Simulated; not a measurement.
# H_i (bond centre, by O) in HfO2 (P2_1/c), charge −1, part 2 of 2

One charge state (−1) of a hydrogen interstitial in HfO2 (P2_1/c), run in a cell of 96 host atoms with 1 H put in.

Plane-wave PAW DFT, r2SCAN; relaxation and single points of a defect supercell at fixed charge in a uniform background.

So far: Starting point; Relaxation, r2SCAN.

**3. Single point**

Level of this step: plane-wave PAW DFT, r2SCAN; single point of a charged defect supercell on the structure relaxed with r2SCAN; PAW set soft_1.

Defect states can disperse in a cell of this size, so the energy is taken again at a 2×2×2 shifted mesh, on the relaxed structure. This run also reports how far each state near the gap is spread.

The sampling is now a 2×2×2 shifted mesh.

qm1.point/input.yaml

```yaml
crystal:
  checkpoint: "../qm1.relax.run"
  host: checkpoint
total_charge: -1
basis:
  ecutwfc: 500
  xc_grid: 2
hamiltonian:
  xc: r2scan
  pseudopotentials: { kind: paw, paw: { folder: soft_1 } }
kpoints:
  mp_grid: { grid: [2, 2, 2], shift: [0.5, 0.5, 0.5] }
scf:
  occupations: { method: fermi_dirac, width: 0.01 }
  max_iter: 100
output:
  forces: true
  eigenvalues: true
  charged_corrections:
    epsilon: [[5.04, 0.0, 0.14], [0.0, 5.07, 0.0], [0.14, 0.0, 4.75]]
    static_epsilon: [[20.65, 0.0, 1.35], [0.0, 18.84, 0.0], [1.35, 0.0, 15.26]]
    defect_position: [0.586124, 0.656826, 0.38854]
  eigenstates: { localisation: true }
  populations: true
  band_densities: [{ bands: [v1, v1] }, { bands: [c1, c1] }]
  write_density: true
  write_potential: true
  volumetric_format: npy
  elf: true
checkpoint:
  read: "../qm1.relax.run"
  write: "../qm1.point.run"
  compress: false
  write_wavefunctions: false
  write_every: 100000
```

Run with:

```
$ dft run input.yaml --threads 6 --pin off --max-ram 37683MiB --backend cuda --events-out ev --progress --plain --runs-dir out
```

Numbers of over 12 decimals in the logs are rounded to 6 here.

What it wrote:

```text
[...]
crystal.checkpoint: the structure is that of <dir>, a `relax` run, at its step 17: its result, under r2scan at a charge of -1 e; 97 atoms read, 0 with a starting moment; crystal.structure_sha256 for this input is
[...]
GPU FFT provider: cuFFT
GPU libraries: cuBLAS 13.8.2, cuFFT 12.4.0, cuSOLVER 12.3.4
Crystal: 97 atoms, lattice volume = 1107.655 Å³
Basis set: ecut = 500 eV, 28081 PW (Γ), exchange–correlation on 150×160×160 points (8 copies of the dense FFT grid, shifted against one another)
Bands: 731, of which v1, the nominal top of the filled ones, is band 609 counted from 1 (608 counted from 0)
Symmetry: 1 space group operations
[...]
k-points: 4 of 8 (time reversal used)
[...]
Stability of the state it starts from, as read at its close in the unpolarized treatment: not read negative (Ritz values of 1 − χ₀K, real part plus size of imaginary part, from 1.0 to 1.1, by its mixing steps under no symmetry)
[...]
GPU buffer pool allocated for 480000 grid points (all kernels)
[...]
SCF iter   8: F=-540064.848873 eV  HF=-540064.848873 eV  |F-HF|=1.37e-8  |Δ(HF+E_count)|=   1.85e-7  Δρ=3.05e-6  dr2=9.12e-8  dr2_τ=8.57e-9  ethr=8.21e-12  ⟨swp⟩=8.8  Hψ=20737  notcnv=0
SCF 1 converged in 8 iterations: F = -540064.848873 eV  dr2 = 9.12e-8
[...]
SCF converged after 8 iterations
Free energy (F): -540064.848873 eV
[...]
Internal energy: -540064.848638 eV  (E = F + TS)
E sigma→0 (E₀):  -540064.848755 eV
Entropy (-TS):   -0.000235 eV (-0.002 meV/atom)
Fermi energy:    17.375717 eV
[...]
--- Forces (eV/Å), atoms counted from 1 ---
  atom   1  Hf    -0.01601562    -0.04081640     0.00704554
  atom   2  Hf    -0.01764477     0.09940745    -0.00113634
  [... 32 atoms left out ...]
  atom  35  O     -0.02590158     0.00895681    -0.00658731
  [... 37 atoms left out ...]
  atom  73  Hf    -0.01772576    -0.02297911     0.01177918
  [... 3 atoms left out ...]
  atom  77  O      0.08068797    -0.07488173    -0.09873328
  atom  78  O     -0.01522124     0.02611077     0.00900845
  [... 2 atoms left out ...]
  atom  81  O      0.02012898     0.00302774     0.03554173
  [... 2 atoms left out ...]
  atom  84  O      0.01418800    -0.04857804    -0.03575533
  [... 3 atoms left out ...]
  atom  88  Hf     0.03590225    -0.00651505     0.07003556
  [... 2 atoms left out ...]
  atom  91  O      0.07073756     0.04710572    -0.06242047
  [... 5 atoms left out ...]
  atom  97  H     -0.00500549    -0.01043664    -0.00224397
  max |Σ_I F_I| component: 2.20e-3 eV/Å
[...]
F Makov-Payne    = n/a  (the rows are of the electrons' constant alone; dft place-levels tells what screens the charge)
[...]
--- Band table (eV) ---
[...]
[... further k-points left out ...]
--- Löwdin populations: 97 sites ---
  site symbol       q [e]
     0     Hf     24.5595
     1     Hf     24.5912
  [... 32 atoms left out ...]
    34      O      6.7058
  [... 37 atoms left out ...]
    72     Hf     24.5914
  [... 3 atoms left out ...]
    76      O      6.7157
    77      O      6.7148
  [... 2 atoms left out ...]
    80      O      6.6803
  [... 2 atoms left out ...]
    83      O      6.6608
  [... 3 atoms left out ...]
    87     Hf     24.5154
  [... 2 atoms left out ...]
    90      O      6.7258
  [... 5 atoms left out ...]
    96      H      0.6196
  spilling = 0.002721 (of n_electrons = 1218.000000)
--- Band densities, each state counted as filled ---
  window                                       electrons  max residual (eV)  cut levels
  bands: [v1, v1]                               2.000000             1.6e-9           0
  bands: [c1, c1]                               2.000000             3.0e-5           0
```

The job ended after 22 s (1 × NVIDIA H100 80GB HBM3 with 6 threads of AMD EPYC 7R13 (Zen 3), shared host; peak memory 4 GiB).

In the SCF lines HF is the Harris–Foulkes energy and dr2 the Hartree energy of the density residual, in eV; the loop may stop once dr2 is under the threshold and the program's other checks hold. Hψ counts applications of the Hamiltonian.

Under r2SCAN at a 2×2×2 shifted mesh the largest force component on this structure is 0.13 eV/Å, so it isn't at rest in these settings.

From eigenstates.tsv, first k-point; energies on the run's zero. The participation number counts the atoms that a state is spread over, of 97; bands count from 0.

```tsv
spin	band	energy (eV)	occupation	participation	largest share on	share
both	603	12.166	2.00	43.0	O57	0.05
both	604	12.236	2.00	61.1	O34	0.03
both	605	12.281	2.00	38.0	O45	0.04
both	606	12.446	2.00	21.6	O96	0.07
both	607	12.494	2.00	23.6	O82	0.06
both	608	17.284	2.00	46.6	Hf73	0.06
both	609	17.464	0.00	58.7	Hf61	0.03
both	610	17.503	0.00	58.1	Hf2	0.05
both	611	17.642	0.00	48.5	Hf39	0.06
both	612	17.709	0.00	55.4	Hf74	0.04
both	613	17.750	0.00	54.1	Hf2	0.04
```

Under r2SCAN at the first k-point of a 2×2×2 shifted mesh, the highest filled state is spread over 47 of 97 atoms, and the lowest empty one, 0.18 eV above it, is spread over 59 of 97 atoms.

Valence electrons by atom (Löwdin), nearest atoms first, with the excess over far atoms of the same element, which can also hold differences between inequivalent host sites (the log counts sites from 0):

```tsv
atom	distance from the centre (Å)	electrons	excess
O84	1.02	6.661	-0.042
Hf73	1.18	24.591	0.068
H97	1.42	0.620	-
O91	2.11	6.726	0.023
O35	2.18	6.706	0.003
O81	2.26	6.680	-0.023
O78	2.67	6.715	0.012
Hf88	2.72	24.515	-0.008
```

Smooth density of the highest filled band in the ac plane at fractional y = 0.657, through the centre, with atoms of O and H within 0.45 Å of it.

Ten steps, logarithmic in the rise over the least value, from '0' (0.000 Å⁻³) to '9' (0.060 Å⁻³), each cell a mean:
```
00011012200000000110022100000
00011111000100000111110000000
00013310000000000023210000000
01134310000000000233211000000
00122222100000000122233100000
00001134320000000001234310000
11100011111221012000011211221
32112221013331122011100134432
11134432024421121122201355421
00245532133310000123201454200
00234431343100000122214541011
00223213652012100111225620121
01221012421233200001112212321
12213431012333211035530133320
23248751012210122279851233210
23268741001000233489841111001
22156422332112222378632321112
21012113664332221134225764432
21000111455543221000104666543
33112332135553232112321356643
22134543125541121234431146531
00145542023320001345431134310
00234311221100001233212221100
00122114410000000121025300000
```
Columns run along a (10.2 Å), rows up along c (10.6 Å). Atoms in or near the plane, at fractional coordinates: O at (0.28, 0.26), O at (0.28, 0.01), O at (0.04, 0.17), O at (0.28, 0.76), O at (0.28, 0.51), O at (0.04, 0.67), O at (0.79, 0.26), O at (0.78, 0.01), O at (0.54, 0.17), O at (0.78, 0.76), O at (0.77, 0.51), O at (0.54, 0.67), H at (0.47, 0.44).

Smooth density of the lowest empty band in the ac plane at fractional y = 0.657, through the centre, with atoms of O and H within 0.45 Å of it.

Ten steps, logarithmic in the rise over the least value, from '_' (0.00 × 1e-2 Å⁻³) to '@' (2.37 × 1e-2 Å⁻³), each cell a mean:
```
..::------....::--......::..__..::::::..__::----__..::..__
..------==++--..__..::::::....::--::--++==::____..::::..__
::----++%%##++::....::::..__..------##%%**--__..::::..____
--==++##%%##==........______::----++%%@@**::____..______..
------++**++----====..__....::::::==##**==----==--::::::::
--::..::------++##**----::::::....::----::--**##**====----
++==..........--++++++++==--::--::..........==******++====
****==--======----++****++::--====::::--::::..--**##**++==
==++==++******++==++****==::::--==========::..==**##**==::
....--**####++==--======----::__::========::::==****==..__
____--++**++----==----======--__..------::::==**++--..____
__..--====--::++**==::==++++++::__::::..::==**++::........
..::------....------..--**####--......__..----....::::::..
..::--------::......::--++##**::--::::====::__..::::::::..
..::::--****==::__....::::--::--==--**%%%%==....::::::..__
::----++##**--::::..________::======%%@@%%==::::..________
::::::--==--::--==--::______::------##%%**--==--::::......
::..__..::::::==++++--::::..::::::..--==::==++##**==--::::
====::__..::::::--====----::--====::____..::==****++==----
****==..::----::..::==++==----++++::__::::::..--++++++====
====--::==++==--..--====--::::----..--====--....==++==--::
__....==++++==::..------..________::======::..::--==--..__
____::==++==::--++==::____________::====--..--==--::....__
__..--====::::++**++..__....____..::--::..--****--__....__
```
Columns run along a (10.2 Å), rows up along c (10.6 Å). Atoms in or near the plane, at fractional coordinates: O at (0.28, 0.26), O at (0.28, 0.01), O at (0.04, 0.17), O at (0.28, 0.76), O at (0.28, 0.51), O at (0.04, 0.67), O at (0.79, 0.26), O at (0.78, 0.01), O at (0.54, 0.17), O at (0.78, 0.76), O at (0.77, 0.51), O at (0.54, 0.67), H at (0.47, 0.44).

ELF in the ac plane at fractional y = 0.657, through the centre, with atoms of O and H within 0.45 Å of it. It is the smooth field of the valence electrons, not physical close to the nuclei.

Values, 13 rows by 16 columns, each cell a mean:
```
0.69 0.50 0.12 0.47 0.72 0.55 0.12 0.32 0.70 0.51 0.12 0.48 0.73 0.56 0.12 0.31
0.51 0.31 0.46 0.19 0.21 0.19 0.05 0.30 0.52 0.31 0.45 0.19 0.21 0.18 0.05 0.29
0.15 0.21 0.26 0.45 0.76 0.72 0.19 0.06 0.15 0.20 0.27 0.43 0.76 0.72 0.19 0.05
0.72 0.68 0.21 0.58 0.75 0.56 0.12 0.47 0.71 0.68 0.21 0.57 0.76 0.56 0.12 0.47
0.68 0.72 0.21 0.15 0.23 0.10 0.09 0.67 0.67 0.73 0.22 0.15 0.22 0.10 0.09 0.67
0.37 0.22 0.08 0.45 0.69 0.62 0.18 0.22 0.37 0.23 0.10 0.52 0.70 0.56 0.13 0.24
0.43 0.38 0.14 0.67 0.73 0.73 0.22 0.48 0.51 0.34 0.18 0.73 0.73 0.70 0.16 0.15
0.72 0.41 0.24 0.25 0.38 0.21 0.19 0.78 0.75 0.45 0.18 0.28 0.38 0.19 0.05 0.41
0.22 0.26 0.50 0.26 0.50 0.48 0.11 0.16 0.27 0.18 0.44 0.24 0.47 0.50 0.13 0.12
0.45 0.40 0.15 0.55 0.78 0.75 0.21 0.17 0.47 0.43 0.15 0.51 0.77 0.77 0.26 0.16
0.66 0.74 0.30 0.33 0.52 0.26 0.08 0.60 0.66 0.73 0.31 0.33 0.55 0.31 0.09 0.59
0.71 0.58 0.14 0.17 0.37 0.27 0.09 0.46 0.71 0.57 0.14 0.17 0.36 0.26 0.09 0.48
0.16 0.15 0.12 0.65 0.73 0.78 0.28 0.05 0.16 0.15 0.12 0.65 0.73 0.77 0.28 0.06
```
Columns run along a (10.2 Å), rows up along c (10.6 Å). Atoms in or near the plane, at fractional coordinates: O at (0.28, 0.26), O at (0.28, 0.01), O at (0.04, 0.17), O at (0.28, 0.76), O at (0.28, 0.51), O at (0.04, 0.67), O at (0.79, 0.26), O at (0.78, 0.01), O at (0.54, 0.17), O at (0.78, 0.76), O at (0.77, 0.51), O at (0.54, 0.67), H at (0.47, 0.44).

From the caveats of place-levels on the r2SCAN run of this state at a 2×2×2 shifted mesh, each cut to its opening words:

- charge −1: it parts from the run at its places by a charge that spreads by about 4.7 Å along one vector (1.7 Å or more is wide), by its potential at epsilon [[5.04, 0, [...]
- charge −1: a band-filling correction moves a carrier to the host's band edge, which changes its energy by -0.100 eV
- charge −1: the host's ions (past the first shell or, of a walk that freed a part, those that it held) aren't shown at rest: they stand up to 0.170 Å off their sites, 0.56 [...]
- charge −1: its displacements don't fall off away from the defect: farther atoms stand 0.018 Å off the host's places

**4. Summary of results**

```yaml
charge: −1
total_moment: none, the run has no spin polarisation
energy_gained_in_the_first_finished_relaxation_of_this_state_as_set_up: 14.93 eV, from the start as set up
largest_displacement_from_the_places_given_at_the_start: 1.42 Å
neighbours_of_h97: O 0.98, O 2.05, O 2.21, Hf 2.37, Hf 2.39, O 2.41 Å
highest_filled_state_at_the_first_k_point: spread over 47 of 97 atoms
lowest_empty_state_at_the_first_k_point: 0.18 eV above it, spread over 59 of 97 atoms
```

In words: At charge −1 the cell relaxes by 14.93 eV from its start (a figure that depends in part on that start) in its first finished relaxation; after the last one (r2SCAN) atoms stand up to 1.42 Å from the places given at the start; at the first k-point the highest filled state is spread over 47 of 97 atoms and the lowest empty one lies 0.18 eV above it. place-levels (r2SCAN) holds charge −1 at 0 μB (lowest) and 2 μB (0.01 eV over the lowest), and puts (0/−1) at 4.74 eV (with band filling) above the valence top, with a gap of 4.60 eV. The energy fell by 14.931 eV from the randomly displaced start; against the sites as typed, H97 ends farthest off, by 1.42 Å, once the mean shift is taken out. H97 ends 1.42 Å from where it was put, so the defect's name tells the start alone. Against a neutral run at the same places, place-levels reads the difference in charge as wide (4.75 Å where it is widest against the cell, wide from 1.75 Å); the carrier so read can be that of either run. Under r2SCAN at a 2×2×2 shifted mesh, the place-levels run that reads this state adds a band-filling term of -0.10 eV, which it does where it finds carriers beyond a band edge of the host. What this leaves open: r2SCAN makes the gap too small and tends to spread out bound carriers; spin–orbit coupling, which can matter with heavy atoms, is left out; force components of up to 0.13 eV/Å remain in a run at the final settings.

[Logs are printed without paths, hosts, clocks, repeated set-up lines and the standing remarks that a program may print on its own settings, such as how far it seeks lower states.]

[Hosts, paths, dates, database ids (printed as entryN), source tags and the programs' standing remarks are cut or masked in the printed files.]

[A defect's name tells the site on which it was built; relaxed atoms can leave that site.]

[For some hosts the program warned that the k-mesh of the response run may be too coarse for force constants and the static dielectric constant; such warnings are not shown here.]
